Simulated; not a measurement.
**Charge state +1 of V_K in KBr (Fm-3m)**

One charge state (+1) of a vacancy in KBr (Fm-3m), run in a cell of 54 host atoms with 1 K taken out.

Calculated with an electronic-structure code; plane-wave PAW DFT, PBEsol; relaxation and single points of a defect supercell at fixed charge in a uniform background.

### 1. Set-up

The cell holds 53 atoms: 26 K and 27 Br. Its edges and angles: a = 13.895 Å, b = 13.895 Å, c = 13.895 Å, α = 60.0°, β = 60.0°, γ = 60.0°. It derives from KBr (space group Fm-3m). Nearest the centre at fractional (0.667, 0.667, 0.333): Br28 at 3.27 Å, Br44 at 3.27 Å, Br32 at 3.27 Å, Br34 at 3.27 Å, Br46 at 3.27 Å, Br50 at 3.27 Å, K15 at 4.63 Å, K39 at 4.63 Å. The cell carries charge +1.

Known beforehand: the electronic dielectric constant, 2.62, and the static one, 5.31, from a response run on this crystal (DFPT, PBEsol) at that run's own cell.

The cell's shortest repeat is 13.9 Å.

### 2. Geometry, PBEsol

Each atom starts 0.05 Å or so off its site in a random direction: a symmetric start keeps its symmetry, and would miss off-centre moves and Jahn–Teller distortions. Forces are taken at one point at (¼, ¼, ¼). The cell holds 1 electron fewer than the neutral one, with a uniform background that keeps it neutral on the whole.

A first try with fixed occupations did not converge (80 cycles in all, 46 s). This run has a Fermi–Dirac width of 0.01 eV.

File qp1.relax_smeared/input.yaml:

```yaml
crystal:
  lattice:
    - [0.0, 9.82489774, 9.82489774]
    - [9.82489774, 0.0, 9.82489774]
    - [9.82489774, 9.82489774, 0.0]
  atoms:
    - { symbol: K, position: [0.0, 0.0, 0.0] }
    - { symbol: Br, position: [0.16666667, 0.16666667, 0.16666667] }
    - { symbol: K, position: [0.0, 0.0, 0.33333333] }
    - { symbol: Br, position: [0.16666667, 0.16666667, 0.5] }
    - { symbol: K, position: [0.0, 0.0, 0.66666667] }
    - { symbol: Br, position: [0.16666667, 0.16666667, 0.83333333] }
    - { symbol: K, position: [0.0, 0.33333333, 0.0] }
    - { symbol: Br, position: [0.16666667, 0.5, 0.16666667] }
    - { symbol: K, position: [0.0, 0.33333333, 0.33333333] }
    - { symbol: Br, position: [0.16666667, 0.5, 0.5] }
    - { symbol: K, position: [0.0, 0.33333333, 0.66666667] }
    - { symbol: Br, position: [0.16666667, 0.5, 0.83333333] }
    - { symbol: K, position: [0.0, 0.66666667, 0.0] }
    - { symbol: Br, position: [0.16666667, 0.83333333, 0.16666667] }
    - { symbol: K, position: [0.0, 0.66666667, 0.33333333] }
    - { symbol: Br, position: [0.16666667, 0.83333333, 0.5] }
    - { symbol: K, position: [0.0, 0.66666667, 0.66666667] }
    - { symbol: Br, position: [0.16666667, 0.83333333, 0.83333333] }
    - { symbol: K, position: [0.33333333, 0.0, 0.0] }
    - { symbol: Br, position: [0.5, 0.16666667, 0.16666667] }
    - { symbol: K, position: [0.33333333, 0.0, 0.33333333] }
    - { symbol: Br, position: [0.5, 0.16666667, 0.5] }
    - { symbol: K, position: [0.33333333, 0.0, 0.66666667] }
    - { symbol: Br, position: [0.5, 0.16666667, 0.83333333] }
    - { symbol: K, position: [0.33333333, 0.33333333, 0.0] }
    - { symbol: Br, position: [0.5, 0.5, 0.16666667] }
    - { symbol: K, position: [0.33333333, 0.33333333, 0.33333333] }
    - { symbol: Br, position: [0.5, 0.5, 0.5] }
    - { symbol: K, position: [0.33333333, 0.33333333, 0.66666667] }
    - { symbol: Br, position: [0.5, 0.5, 0.83333333] }
    - { symbol: K, position: [0.33333333, 0.66666667, 0.0] }
    - { symbol: Br, position: [0.5, 0.83333333, 0.16666667] }
    - { symbol: K, position: [0.33333333, 0.66666667, 0.33333333] }
    - { symbol: Br, position: [0.5, 0.83333333, 0.5] }
    - { symbol: K, position: [0.33333333, 0.66666667, 0.66666667] }
    - { symbol: Br, position: [0.5, 0.83333333, 0.83333333] }
    - { symbol: K, position: [0.66666667, 0.0, 0.0] }
    - { symbol: Br, position: [0.83333333, 0.16666667, 0.16666667] }
    - { symbol: K, position: [0.66666667, 0.0, 0.33333333] }
    - { symbol: Br, position: [0.83333333, 0.16666667, 0.5] }
    - { symbol: K, position: [0.66666667, 0.0, 0.66666667] }
    - { symbol: Br, position: [0.83333333, 0.16666667, 0.83333333] }
    - { symbol: K, position: [0.66666667, 0.33333333, 0.0] }
    - { symbol: Br, position: [0.83333333, 0.5, 0.16666667] }
    - { symbol: K, position: [0.66666667, 0.33333333, 0.33333333] }
    - { symbol: Br, position: [0.83333333, 0.5, 0.5] }
    - { symbol: K, position: [0.66666667, 0.33333333, 0.66666667] }
    - { symbol: Br, position: [0.83333333, 0.5, 0.83333333] }
    - { symbol: K, position: [0.66666667, 0.66666667, 0.0] }
    - { symbol: Br, position: [0.83333333, 0.83333333, 0.16666667] }
    - { symbol: Br, position: [0.83333333, 0.83333333, 0.5] }
    - { symbol: K, position: [0.66666667, 0.66666667, 0.66666667] }
    - { symbol: Br, position: [0.83333333, 0.83333333, 0.83333333] }
  host:
    repeats: [3, 3, 3]
    atoms:
      - { symbol: K, position: [0.0, 0.0, 0.0] }
      - { symbol: Br, position: [0.5, 0.5, 0.5] }
total_charge: 1
basis:
  ecutwfc: 420
  xc_grid: 2
hamiltonian:
  xc: pbesol
  pseudopotentials: { kind: paw, paw: { folder: soft_1 }, xc_functional: pbe }
kpoints:
  mp_grid: { grid: [1, 1, 1], shift: [0.25, 0.25, 0.25] }
scf:
  occupations: { method: fermi_dirac, width: 0.01 }
  max_iter: 80
output:
  forces: true
  charged_corrections:
    epsilon: 2.62
    static_epsilon: 5.31
    defect_position: [0.666667, 0.666667, 0.333333]
relax:
  f_tol: 0.02
  max_steps: 80
  random_displacement: { amplitude: 0.05, seed: 7896 }
checkpoint:
  write: "../qp1.relax_smeared.run"
  compress: false
  write_wavefunctions: true
  write_every: 100000
```

Launch:

```sh
> dft run input.yaml --threads 8 --pin off --max-ram 15073MiB --backend cpu --events-out ev --progress --plain --runs-dir out
```

Numbers of over 12 decimals in the logs are rounded to 6 here.

The program printed:

```text
[... repeated set-up lines and file paths are left out, and long positions are rounded to six places ...]
Engine: dft, aarch64-unknown-linux-gnu
Pseudopotentials: kind: paw
Pseudopotential: K, paw, valence charge 9, recommended cutoff 420 eV (normal), soft_1/K.paw
Pseudopotential: Br, paw, valence charge 7, recommended cutoff 420 eV (normal), soft_1/Br.paw
Functional definition: PBEsol
  exchange = pbesol_x
  correlation = pbesol_c
Crystal: 53 atoms, lattice volume = 1896.768 Å³
Basis set: ecut = 420 eV, 37117 PW (Γ), exchange–correlation on 192×192×192 points (8 copies of the dense FFT grid, shifted against one another)
Bands: 264, of which v1, the nominal top of the filled ones, is band 211 counted from 1 (210 counted from 0)
Symmetry: 1 space group operations
k-points: 1
Non-local potential: K, projectors of the file, l = 0: 3, l = 1: 2, l = 2: 2
Non-local potential: Br, projectors of the file, l = 0: 2, l = 1: 2, l = 2: 2
PAW form: soft (Blöchl's): semilocal exchange-correlation on the pseudo side does not see the compensation charge
PAW frozen core: K, regenerated for the run's functional, and the local potential with it (the file was generated under x = pbe(κ = 0.804, μ = 0.219515), c = pbe(β = 0.066725))
PAW frozen core: Br, regenerated for the run's functional, and the local potential with it (the file was generated under x = pbe(κ = 0.804, μ = 0.219515), c = pbe(β = 0.066725))
PAW one-centre angular grid: K, 110 points (default); XC on 64 Gauss nodes
PAW one-centre angular grid: Br, 110 points (default); XC on 64 Gauss nodes
Initial density: superposition of atomic densities (chi_scale 0.1, normalization cell, long waves kept (reshape's long-wave potential 0.21 eV rms))
Initial wavefunctions: pseudopotential atomic-orbital guess
Functional: x = pbesol(κ = 0.804, μ = 0.123457), c = pbesol(β = 0.046)
SCF iter   1: F=—  HF=-113413.694225 eV  |F-HF|=—  |Δ(HF+E_count)|=         —  Δρ=3.86e-2  dr2=5.62e1  ethr=3.10e-3  ⟨swp⟩=8.0  Hψ=1177  notcnv=0  defer=19
preconditioner: auto → Resta (q_TF=auto, 2.124 Å⁻¹)  ε∞=2.4  [insulator: Δε(μ)=0.055 eV  Ē_g=13.741 eV  σ=0.010 eV  W_gap=0.88  n_scr=330 (ndim 8)  ℏωp=16.4 eV  f_vac=0.007  D(μ)=23.15/eV (n_scr^D=112)  ε∞_Penn≈2.4]
SCF iter   2: F=—  HF=-113394.705680 eV  |F-HF|=—  |Δ(HF+E_count)|=    1.90e1  Δρ=1.64e-2  dr2=1.47e1  ethr=3.10e-3  ⟨swp⟩=3.0  Hψ=531  notcnv=0  defer=44
SCF iter   3: F=—  HF=-113392.400079 eV  |F-HF|=—  |Δ(HF+E_count)|=    2.31e0  Δρ=1.26e-2  dr2=9.01e0  ethr=3.10e-3  ⟨swp⟩=3.0  Hψ=502  notcnv=0  defer=44
SCF iter   4: F=—  HF=-113392.236977 eV  |F-HF|=—  |Δ(HF+E_count)|=   1.63e-1  Δρ=1.06e-2  dr2=6.19e0  ethr=2.13e-3  ⟨swp⟩=3.0  Hψ=315  notcnv=0  defer=44
SCF iter   5: F=—  HF=-113392.065180 eV  |F-HF|=—  |Δ(HF+E_count)|=   1.72e-1  Δρ=1.09e-2  dr2=7.49e0  ethr=1.47e-3  ⟨swp⟩=2.0  Hψ=311  notcnv=0  defer=44
SCF iter   6: F=—  HF=-113391.923201 eV  |F-HF|=—  |Δ(HF+E_count)|=   1.42e-1  Δρ=5.39e-3  dr2=1.50e0  ethr=1.47e-3  ⟨swp⟩=1.0  Hψ=220  notcnv=0  defer=44
SCF iter   7: F=—  HF=-113391.695413 eV  |F-HF|=—  |Δ(HF+E_count)|=   2.28e-1  Δρ=2.67e-3  dr2=3.18e-1  ethr=3.55e-4  ⟨swp⟩=4.0  Hψ=254  notcnv=0  defer=44
SCF iter   8: F=—  HF=-113391.781244 eV  |F-HF|=—  |Δ(HF+E_count)|=   8.58e-2  Δρ=7.68e-3  dr2=3.73e0  ethr=7.53e-5  ⟨swp⟩=4.0  Hψ=402  notcnv=0  defer=44  recentre
SCF iter   9: F=—  HF=-113391.711447 eV  |F-HF|=—  |Δ(HF+E_count)|=   6.98e-2  Δρ=2.92e-3  dr2=5.69e-1  ethr=7.53e-5  ⟨swp⟩=2.0  Hψ=477  notcnv=0  defer=44
SCF iter  10: F=—  HF=-113391.702400 eV  |F-HF|=—  |Δ(HF+E_count)|=   9.05e-3  Δρ=1.10e-3  dr2=6.71e-2  ethr=7.53e-5  ⟨swp⟩=1.0  Hψ=220  notcnv=0  defer=44
SCF iter  11: F=—  HF=-113391.701066 eV  |F-HF|=—  |Δ(HF+E_count)|=   1.33e-3  Δρ=8.86e-4  dr2=6.06e-2  ethr=1.59e-5  ⟨swp⟩=2.0  Hψ=228  notcnv=0  defer=44
SCF iter  12: F=—  HF=-113391.703900 eV  |F-HF|=—  |Δ(HF+E_count)|=   2.83e-3  Δρ=1.38e-3  dr2=1.21e-1  ethr=1.44e-5  ⟨swp⟩=2.0  Hψ=228  notcnv=0  defer=44
SCF iter  13: F=—  HF=-113391.701181 eV  |F-HF|=—  |Δ(HF+E_count)|=   2.72e-3  Δρ=4.91e-4  dr2=1.69e-2  ethr=1.44e-5  ⟨swp⟩=1.0  Hψ=220  notcnv=0  defer=44
SCF iter  14: F=—  HF=-113391.700683 eV  |F-HF|=—  |Δ(HF+E_count)|=   4.97e-4  Δρ=1.42e-4  dr2=7.97e-4  ethr=4.01e-6  ⟨swp⟩=1.0  Hψ=220  notcnv=0  defer=44
SCF iter  15: F=—  HF=-113391.700284 eV  |F-HF|=—  |Δ(HF+E_count)|=   3.99e-4  Δρ=8.59e-5  dr2=4.36e-4  ethr=1.89e-7  ⟨swp⟩=1.0  Hψ=264  notcnv=0  defer=44
SCF iter  16: F=—  HF=-113391.700289 eV  |F-HF|=—  |Δ(HF+E_count)|=   4.62e-6  Δρ=4.23e-5  dr2=7.69e-5  ethr=1.03e-7  ⟨swp⟩=1.0  Hψ=220  notcnv=0  defer=44
SCF iter  17: F=—  HF=-113391.700289 eV  |F-HF|=—  |Δ(HF+E_count)|=   5.00e-8  Δρ=1.49e-5  dr2=1.33e-5  ethr=1.82e-8  ⟨swp⟩=1.0  Hψ=220  notcnv=0  defer=44
SCF iter  18: F=-113391.700288 eV  HF=-113391.700290 eV  |F-HF|=1.76e-6  |Δ(HF+E_count)|=   1.46e-6  Δρ=6.97e-6  dr2=2.59e-6  ethr=2.37e-9  ⟨swp⟩=3.0  Hψ=666  notcnv=0
SCF 1 converged in 18 iterations: F = -113391.700288 eV  dr2 = 2.59e-6
  greatest PAW one-centre occupation: 0.987 electrons in one spin orbital (limit 2), on the K atom at site 6 (counted from 0), in its partial waves of l = 0
relax step   1: F+E_penalty+E_count = -113391.70028846 eV  Δ(F+E_penalty+E_count) = +0.000e0 eV  max|allowed force component| = 1.409e-1 eV/Å  Δτ_max = 0.0000 Å  (18 SCF iters, dr2 threshold 1.00e-5 eV, accepted)
[... the SCF cycles and remarks between the steps are left out from here to the last step ...]
relax step   2: F+E_penalty+E_count = -113391.82790179 eV  Δ(F+E_penalty+E_count) = -1.276e-1 eV  max|allowed force component| = 8.696e-2 eV/Å  Δτ_max = 0.0814 Å  (16 SCF iters, dr2 threshold 1.24e-6 eV, accepted)
relax step   3: F+E_penalty+E_count = -113391.87489074 eV  Δ(F+E_penalty+E_count) = -4.699e-2 eV  max|allowed force component| = 1.300e-2 eV/Å  Δτ_max = 0.0827 Å  (18 SCF iters, dr2 threshold 4.73e-7 eV, accepted)
relax step   4: F+E_penalty+E_count = -113391.87489079 eV  Δ(F+E_penalty+E_count) = -4.347e-8 eV  max|allowed force component| = 1.299e-2 eV/Å  Δτ_max = 0.0000 Å  (2 SCF iters, accepted)
SCF iter   1: F=—  HF=-113391.879473 eV  |F-HF|=—  |Δ(HF+E_count)|=         —  Δρ=5.44e-4  dr2=2.15e-2  ethr=6.46e-5  ⟨swp⟩=5.0  Hψ=582  notcnv=0  defer=44
SCF iter   2: F=—  HF=-113391.878153 eV  |F-HF|=—  |Δ(HF+E_count)|=   1.32e-3  Δρ=4.66e-4  dr2=8.92e-3  ethr=5.09e-6  ⟨swp⟩=2.0  Hψ=471  notcnv=0  defer=44
SCF iter   3: F=—  HF=-113391.877054 eV  |F-HF|=—  |Δ(HF+E_count)|=   1.10e-3  Δρ=2.36e-4  dr2=6.03e-3  ethr=2.11e-6  ⟨swp⟩=2.0  Hψ=385  notcnv=0  defer=44
SCF iter   4: F=—  HF=-113391.876624 eV  |F-HF|=—  |Δ(HF+E_count)|=   4.30e-4  Δρ=1.81e-4  dr2=2.61e-3  ethr=1.43e-6  ⟨swp⟩=1.0  Hψ=220  notcnv=0  defer=44
SCF iter   5: F=—  HF=-113391.876328 eV  |F-HF|=—  |Δ(HF+E_count)|=   2.96e-4  Δρ=6.28e-5  dr2=2.53e-4  ethr=6.19e-7  ⟨swp⟩=1.0  Hψ=220  notcnv=0  defer=44
SCF iter   6: F=—  HF=-113391.876348 eV  |F-HF|=—  |Δ(HF+E_count)|=   2.01e-5  Δρ=3.63e-5  dr2=6.84e-5  ethr=5.99e-8  ⟨swp⟩=1.0  Hψ=220  notcnv=0  defer=44
SCF iter   7: F=—  HF=-113391.875862 eV  |F-HF|=—  |Δ(HF+E_count)|=   4.86e-4  Δρ=1.88e-5  dr2=3.24e-5  ethr=1.62e-8  ⟨swp⟩=1.0  Hψ=220  notcnv=0  defer=44
SCF iter   8: F=—  HF=-113391.875859 eV  |F-HF|=—  |Δ(HF+E_count)|=   2.42e-6  Δρ=1.14e-5  dr2=1.27e-5  ethr=7.67e-9  ⟨swp⟩=1.0  Hψ=220  notcnv=0  defer=44
SCF iter   9: F=—  HF=-113391.875858 eV  |F-HF|=—  |Δ(HF+E_count)|=   1.48e-6  Δρ=7.52e-6  dr2=4.74e-6  ethr=3.02e-9  ⟨swp⟩=1.0  Hψ=220  notcnv=0  defer=44
SCF iter  10: F=—  HF=-113391.875857 eV  |F-HF|=—  |Δ(HF+E_count)|=   5.74e-7  Δρ=5.14e-6  dr2=1.93e-6  ethr=1.12e-9  ⟨swp⟩=1.0  Hψ=220  notcnv=0  defer=44
SCF iter  11: F=—  HF=-113391.875857 eV  |F-HF|=—  |Δ(HF+E_count)|=   2.67e-7  Δρ=3.41e-6  dr2=8.05e-7  ethr=4.56e-10  ⟨swp⟩=1.0  Hψ=220  notcnv=0  defer=44
SCF iter  12: F=—  HF=-113391.875857 eV  |F-HF|=—  |Δ(HF+E_count)|=   4.19e-8  Δρ=2.73e-6  dr2=2.91e-7  ethr=1.91e-10  ⟨swp⟩=1.0  Hψ=220  notcnv=0  defer=44
SCF iter  13: F=-113391.875857 eV  HF=-113391.875857 eV  |F-HF|=3.50e-8  |Δ(HF+E_count)|=   2.06e-8  Δρ=9.07e-7  dr2=4.77e-8  ethr=2.37e-11  ⟨swp⟩=2.0  Hψ=674  notcnv=0
SCF 5 converged in 13 iterations: F = -113391.875857 eV  dr2 = 4.77e-8
relax step   5: F+E_penalty+E_count = -113391.87585682 eV  Δ(F+E_penalty+E_count) = -9.660e-4 eV  max|allowed force component| = 5.549e-3 eV/Å  Δτ_max = 0.0204 Å  (13 SCF iters, accepted)
NSCF: frozen V_eff on 1 k-points
the band table was solved once a step of the walk had ended and its energy, with any forces and stress, was formed, with the checks that follow a solve (1204 applications of the Hamiltonian). They found nothing against the state; [...]
SCF converged after 13 iterations
Free energy (F): -113391.875857 eV
Harris-Foulkes:  -113391.875857 eV  (|F-HF|=3.50e-8)
Internal energy: -113391.847029 eV  (E = F + TS)
E sigma→0 (E₀):  -113391.861443 eV
Entropy (-TS):   -0.028828 eV (-0.544 meV/atom)
Fermi energy:    0.909142 eV
--- Per-component energies (eV) ---
  E_band       = -3510.651559
  E_kinetic    = 10184.012260
  E_local      = -21952.306463  (includes V_loc(G=0)·N_el)
  E_nonlocal   = 1751.189050
  E_hartree    = 7323.092574
  E_xc         = -8745.159400
  E_vxc        = -7218.891759  (∫ρ·V_xc dr)
  E_paw        = -81073.590854  (= ΣΔE_a)
  E_vpaw       = -920.837588  (= ΣTr[D̂ρ^β])
  E_aug_tail   = -0.000146  (compensation charges beyond the density's cutoff)
  E_ewald      = -20884.380382
  E_core_change = 5.296332  (= ΣΔE_core)
  E_smearing   = -0.028828  (= −TS)
  E_closure    = 0.000000  (closes the sum)
  E_deformation_potential = 9.394226  (in the stress; not in F)
  Σ components = -113391.875857   (vs F -113391.875857, Δ=0.00e0)
--- Forces (eV/Å), atoms counted from 1 ---
  atom   1  K      0.00046617     0.00073536    -0.00456813
  atom   2  Br    -0.00026629    -0.00134993    -0.00075639
  [... 10 atoms left out ...]
  atom  13  K      0.00001234     0.00082756     0.00001873
  [... 1 atom left out ...]
  atom  15  K     -0.00020255    -0.00020368     0.00023464
  [... 12 atoms left out ...]
  atom  28  Br     0.00036001    -0.00030218     0.00067074
  [... 3 atoms left out ...]
  atom  32  Br     0.00099879    -0.00060821     0.00094659
  [... 1 atom left out ...]
  atom  34  Br    -0.00049595    -0.00040728    -0.00007464
  [... 9 atoms left out ...]
  atom  44  Br     0.00041977     0.00049312     0.00154661
  [... 1 atom left out ...]
  atom  46  Br    -0.00115260     0.00037260    -0.00010211
  atom  47  K     -0.00057781     0.00032134     0.00035675
  [... 2 atoms left out ...]
  atom  50  Br    -0.00035255     0.00025908    -0.00032271
  [... 1 atom left out ...]
  atom  52  K      0.00059710    -0.00118413     0.00088161
  [... 1 atom left out ...]
  max |Σ_I F_I| component: 2.95e-5 eV/Å
--- Charged-cell corrections in eV (Makov–Payne, q = +1.000 e, ε = 5.310) ---
  F (periodic)     = -113391.875857  (uncorrected; the corrections below are reported, never added to it)
  E_corr1          = +0.316370  (monopole, q²α_M/2εL)
  F Makov-Payne    = -113391.559487  (F + E_corr1; no measured alignment; for a localised charge, not one spread in a band: unchecked)
  no potential alignment in this run, which stands beside a crystal: run the host's input off dft write-host-input, and read the two finished runs by dft place-levels (neither reads a slab, a wire or a sheet, whose cell leaves a vacuum)
--- Band table (eV) ---
  k-point 0: bands = ["-26.5789", "-26.5786", "-26.5768", "-26.5767", [... 256 left out ...] "8.8257", "8.8830", "8.9035", "8.9036"]
--- Relaxed structure (5 steps of the walk, 5 accepted, 0 SCFs on fresh bases) ---
  F+E_penalty+E_count = -113391.87585682 eV   max|allowed force component| = 5.549e-3 eV/Å
  atoms:
    - { symbol: K, position: [0.002358, 0.001510, -0.001822] }
    - { symbol: Br, position: [0.167180, 0.166113, 0.167148] }
    [... 10 atoms left out ...]
    - { symbol: K, position: [-0.003299, 0.666113, 0.003612] }
    [... 1 atom left out ...]
    - { symbol: K, position: [-0.002851, 0.666149, 0.333454] }
    [... 12 atoms left out ...]
    - { symbol: Br, position: [0.493156, 0.492287, 0.507154] }
    [... 3 atoms left out ...]
    - { symbol: Br, position: [0.493276, 0.839779, 0.159621] }
    [... 1 atom left out ...]
    - { symbol: Br, position: [0.493291, 0.839823, 0.507274] }
    [... 9 atoms left out ...]
    - { symbol: Br, position: [0.840726, 0.492237, 0.159636] }
    [... 1 atom left out ...]
    - { symbol: Br, position: [0.840727, 0.492307, 0.507270] }
    - { symbol: K, position: [0.666897, 0.336345, 0.663175] }
    [... 2 atoms left out ...]
    - { symbol: Br, position: [0.840713, 0.839975, 0.159576] }
    [... 1 atom left out ...]
    - { symbol: K, position: [0.667103, 0.666010, 0.663747] }
    [... 1 atom left out ...]
```

Run time: 74 s. Hardware: 8 threads of Arm Neoverse V2, shared host; peak memory 2.9 GiB; 9.2 min of CPU time.

The steps of the relaxation:

```csv
step,energy less that of the first step (eV),largest force component (eV/Å)
1,0.0000,0.1409
2,-0.1276,0.0870
3,-0.1746,0.0130
4,-0.1746,0.0130
5,-0.1756,0.0055
```

The atoms that moved most (Å, from the sites as typed, ahead of the random displacement, the mean shift of all atoms taken out):

```csv
atom,dx,dy,dz,length
Br28,0.000,-0.001,-0.141,0.141
Br46,0.001,0.140,0.000,0.140
Br34,0.140,0.002,0.000,0.140
Br44,-0.140,0.000,-0.001,0.140
Br50,0.001,-0.001,0.140,0.140
Br32,-0.001,-0.139,0.000,0.139
K21,-0.035,0.036,0.000,0.051
K13,0.035,-0.001,-0.035,0.050
```

The largest force component ends at 0.0055 eV/Å, within the tolerance of 0.02 eV/Å. The energy fell by 0.18 eV, counted from the randomly displaced start.

Neighbours of the ideal centre at the end:

```csv
atom,distance (Å)
Br34,3.410
Br32,3.410
Br50,3.413
Br28,3.418
Br46,3.419
Br44,3.420
K21,4.575
K37,4.579
K35,4.580
K13,4.583
K39,4.584
K47,4.586
K9,4.588
K33,4.589
K15,4.589
K52,4.589
```

(Part 1 of 2 ends here.)

[Logs are printed without paths, hosts, clocks, repeated set-up lines and the standing remarks that a program may print on its own settings, such as how far it seeks lower states.]

[Hosts, paths, dates, database ids (printed as entryN), source tags and the programs' standing remarks are cut or masked in the printed files.]

[A defect's name tells the site on which it was built; relaxed atoms can leave that site.]

[For some hosts the program warned that the k-mesh of the response run may be too coarse for force constants and the static dielectric constant; such warnings are not shown here.]
